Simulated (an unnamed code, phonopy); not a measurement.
# MgS (Niningerite): free energy at 300 K against volume, fitted and tested on a withheld row

System: MgS (Niningerite), 1 Mg and 1 S in the cell, space group Fm-3m. From the study “MgS (Niningerite, Fm-3m): a volume series of phonon spectra”.

Method: DFT PBEsol, scalar-relativistic, plane waves, PAW (unnamed code). Settings shared by all rows: cutoff 420 eV.

The table, with one value held back:

| volume (Å³/atom) | free energy at 300 K (meV/atom) |
| --- | --- |
| 16.872 | 9.44 |
| 17.133 | 4.30 |
| 17.394 | ? |
| 17.655 | 0.01 |
| 17.916 | 0.56 |
| 18.264 | 3.78 |

**Question.** What free energy at 300 K should the row at volume = 17.394 Å³/atom hold? Fit a suitable law to the other rows.

**Law.** Energy against volume follows the Birch–Murnaghan form, which is a polynomial in the Eulerian strain: second order (which fixes B′ at 4), a parabola in t = (V/17.655)^(−2/3) − 1. In symbols, E = c0 + c1 t + c2 t², with free energy at 300 K in meV/atom.

**Fit.** Least squares on 5 rows gives c0 = 0.0092751, c1 = 31.5924 and c2 = 8967.84.

| volume (Å³/atom) | t | computed | fit | computed − fit |
| --- | --- | --- | --- | --- |
| 16.872 | 0.030704 | 9.44 | 9.434 | 0.006 |
| 17.133 | 0.02021 | 4.30 | 4.311 | -0.011 |
| 17.655 | 0 | 0.01 | 0.009 | 0.001 |
| 17.916 | -0.0097357 | 0.56 | 0.552 | 0.008 |
| 18.264 | -0.022355 | 3.78 | 3.785 | -0.005 |

The slope vanishes at t = -0.001761, so the minimum lies at V = 17.655 × (1 + t)^(−3/2) = 17.7 Å³/atom. There B = V d²E/dV² = (4/9)(1 + t)² (d²E/dt²) / V = 71.9 GPa.

**Prediction.** At volume = 17.394 Å³/atom, t = 0.0099786, so the law predicts 1.217 meV/atom. The computed value is 1.21 meV/atom, within one unit of its last digit of the prediction. The row lies between fitted rows, so this is an interpolation. The miss is of the size of the rounding of the printed values.

Measured cost of this study's runs, whether or not they are used above (unnamed code, PBEsol, MgS, 2 atoms, cutoff 420 eV), all on 4 threads of Arm Neoverse V1, shared host:

| run | k-mesh | q-mesh | runs | wall time |
| --- | --- | --- | --- | --- |
| SCF | 6×6×6 | – | 1 | 0.37 s |
| cell relaxation | 8×8×8 | – | 2 | 0.91 to 1.5 s each |
| DFPT phonons | 8×8×8 | 4×4×4 | 6 | 55 to 59 s each |
| SCF | 8×8×8 | – | 5 | 0.41 to 0.44 s each |

[Hosts, paths, dates, database ids (printed as entryN), source tags and the programs' standing remarks are cut or masked in the printed files.]

[A step with changed settings may run another functional than the one named; its input shows which.]
